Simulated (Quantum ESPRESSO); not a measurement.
Computed O K edges (Quantum ESPRESSO XSpectra, PBEsol (with +U on some cations), full core hole (charged cell), supercells with 5.4 to 5.6 Å between holes, Lorentzian half width 0.4 eV up to 4 eV, rising linearly to 1.75 eV at 25 eV (folded afterwards from narrower runs), without spin-orbit coupling) of these absorbers are given in random order:
A. AlBiO3 (R3c): 1 Al at 1.85 Å, 1 Al at 2.00 Å and 1 Bi at 2.25 Å (distorted T-shaped, site symmetry 1)
B. LiCuO2 (Pnnm): 2 Cu at 1.87 Å (bent, 95°, site symmetry m)
C. ThSO (P4/nmm): 4 Th at 2.40 Å (tetrahedral, site symmetry -4m2)

Energy from 525.4 eV of photon energy (total-energy differences plus the lowest empty eigenvalue of the charged cell, less 8.9 eV, the free-atom term for the hole's spin); mean of 1 over the first 20 eV. In the free atom PBEsol prices this hole about 2 eV below PBE, which is itself good to a few eV.

```csv
E (eV),spectrum 1,spectrum 2,spectrum 3
-2.0,0.10,0.04,0.04
-1.4,0.15,0.05,0.04
-0.8,0.29,0.05,0.05
-0.2,1.02,0.06,0.06
0.4,1.85,0.08,0.07
1.0,0.90,0.10,0.09
1.6,0.33,0.13,0.12
2.2,0.20,0.19,0.20
2.8,0.16,0.35,0.41
3.4,0.16,0.82,0.92
4.0,0.18,1.47,1.40
4.6,0.21,1.77,1.72
5.2,0.29,1.30,1.14
5.8,0.44,1.32,0.74
6.4,0.68,2.02,0.58
7.0,1.05,2.13,0.59
7.6,1.45,2.00,0.75
8.2,1.78,1.83,0.97
8.8,1.99,1.31,1.21
9.4,2.03,0.89,1.35
10.0,2.13,0.82,1.22
10.6,2.19,0.91,1.42
11.2,1.96,0.93,1.74
11.8,1.70,0.83,1.92
12.4,1.48,0.80,1.89
13.0,1.24,0.83,1.58
13.6,1.04,0.83,1.32
14.2,0.90,0.80,1.16
14.8,0.81,0.74,1.03
15.4,0.80,0.74,0.90
16.0,0.81,0.75,0.79
16.6,0.82,0.75,0.69
17.2,0.80,0.76,0.61
17.8,0.74,0.77,0.60
18.4,0.68,0.74,0.59
19.0,0.65,0.71,0.59
19.6,0.65,0.72,0.61
20.2,0.64,0.74,0.63
20.8,0.62,0.75,0.65
21.4,0.60,0.72,0.66
22.0,0.58,0.65,0.67
22.6,0.58,0.60,0.67
23.2,0.60,0.57,0.67
23.8,0.64,0.55,0.65
24.4,0.67,0.54,0.64
25.0,0.68,0.53,0.64
25.6,0.69,0.52,0.64
26.2,0.69,0.52,0.64
26.8,0.70,0.53,0.64
27.4,0.71,0.54,0.63
28.0,0.73,0.55,0.61
28.6,0.76,0.58,0.60
29.2,0.79,0.60,0.59
29.8,0.80,0.62,0.60
30.4,0.80,0.64,0.61
31.0,0.79,0.67,0.62
31.6,0.78,0.72,0.63
```

Which spectrum belongs to which crystal?

Spectrum 1 is B (rising edge 525.0 eV, maxima 0.4 eV (1.86) and 10.5 eV (2.20) above its zero). Spectrum 2 is C (rising edge 528.7 eV, maxima 2.6 eV (1.77) and 5.0 eV (2.14) above its zero). Spectrum 3 is A (rising edge 528.5 eV, maxima 1.9 eV (1.73) and 9.4 eV (1.95) above its zero). After the best relative shift (up to 4 eV allowed) the most alike pair, LiCuO2 (Pnnm) and AlBiO3 (R3c), differs by 44 % r.m.s., the least alike, ThSO (P4/nmm) and LiCuO2 (Pnnm), by 50 %. Between 0 and 20 eV on the axis shown, these two part most near 0.4 eV, where LiCuO2 (Pnnm) is higher by 1.8. The rising edges span 3.7 eV, lowest for LiCuO2 (Pnnm).

The starting moments shrank to 0.00 μB or less, so this is hardly a magnetic state. Spin–orbit coupling, which splits the actinide's 5f states by about 1 eV, is left out, and the +U state reached may not be the lowest. Lifetime broadening is put in by hand, and intensities beyond about 20 eV depend on it. All cells keep the holes under 6.5 Å apart, so shapes are probably not fully converged. The structures are entries of the Crystallography Open Database and the Materials Project (computed), used as given.

Measured cost of this study's runs, whether or not they are used above, on shared hosts:

| program | run | level | formula | atoms | k-mesh | cutoff | core hole | hardware | runs | wall time |
| --- | --- | --- | --- | --- | --- | --- | --- | --- | --- | --- |
| Quantum ESPRESSO's pw.x | SCF | PBEsol | ThSO | 6 | 7×7×4 | 88 Ry | – | 8 MPI ranks of Arm Neoverse V2 | 1 | 64 s |
| Quantum ESPRESSO's pw.x | SCF | PBEsol | ThSO | 12 | 4×4×4 | 88 Ry | various | 8 MPI ranks of Arm Neoverse V2 | 2 | 2.1 to 2.4 min each |
| Quantum ESPRESSO's ld1.x | pseudopotential | PBEsol | ThSO | 12 | – | – | FCH | 1 thread of Arm Neoverse V2 | 1 | 0.67 s |
| Quantum ESPRESSO's xspectra.x | absorption spectrum | PBEsol | ThSO | 12 | 4×4×4 | 88 Ry | FCH | 8 MPI ranks of Arm Neoverse V2 | 1 | 3.1 min |
| Quantum ESPRESSO's pw.x | SCF | PBEsol+U, spin-polarised | LiCuO2 | 8 | 5×5×10 | 50 Ry | – | 4 MPI ranks of Arm Neoverse V1 | 1 | 2.6 min |
| Quantum ESPRESSO's pw.x | SCF | PBEsol+U, spin-polarised | LiCuO2 | 16 | 4×4×4 | 50 Ry | various | 4 MPI ranks of Arm Neoverse V1 | 3 | 5.3 to 6.1 min each |
| Quantum ESPRESSO's ld1.x | pseudopotential | PBEsol+U | LiCuO2 | 16 | – | – | FCH | 1 thread of Arm Neoverse V1 | 1 | 0.65 s |
| Quantum ESPRESSO's xspectra.x | absorption spectrum | PBEsol+U | LiCuO2 | 16 | 5×5×5 | 50 Ry | FCH | 4 MPI ranks of Arm Neoverse V1 | 1 | 13 min |
| Quantum ESPRESSO's pw.x | SCF | PBEsol | AlBiO3 | 10 | 5×5×5 to 6×6×6 | 50 Ry | various | 4 MPI ranks of Intel Xeon 6975P-C (Granite Rapids) | 3 | 28 s to 1.9 min each |
| Quantum ESPRESSO's ld1.x | pseudopotential | PBEsol | AlBiO3 | 10 | – | – | FCH | 1 thread of Intel Xeon 6975P-C (Granite Rapids) | 1 | 0.78 s |
| Quantum ESPRESSO's xspectra.x | absorption spectrum | PBEsol | AlBiO3 | 10 | 6×6×6 | 50 Ry | FCH | 4 MPI ranks of Intel Xeon 6975P-C (Granite Rapids) | 1 | 2.8 min |

Each time is that of one step. Some steps read the files of earlier runs, which need not all be listed here.

[Logs are printed without paths, hosts, clocks, repeated set-up lines and the standing remarks that a program may print on its own settings, such as how far it seeks lower states.]

[Hosts, paths, dates, database ids (printed as entryN), source tags and the programs' standing remarks are cut or masked in the printed files.]

[This study's Quantum ESPRESSO runs used version 7.5.]
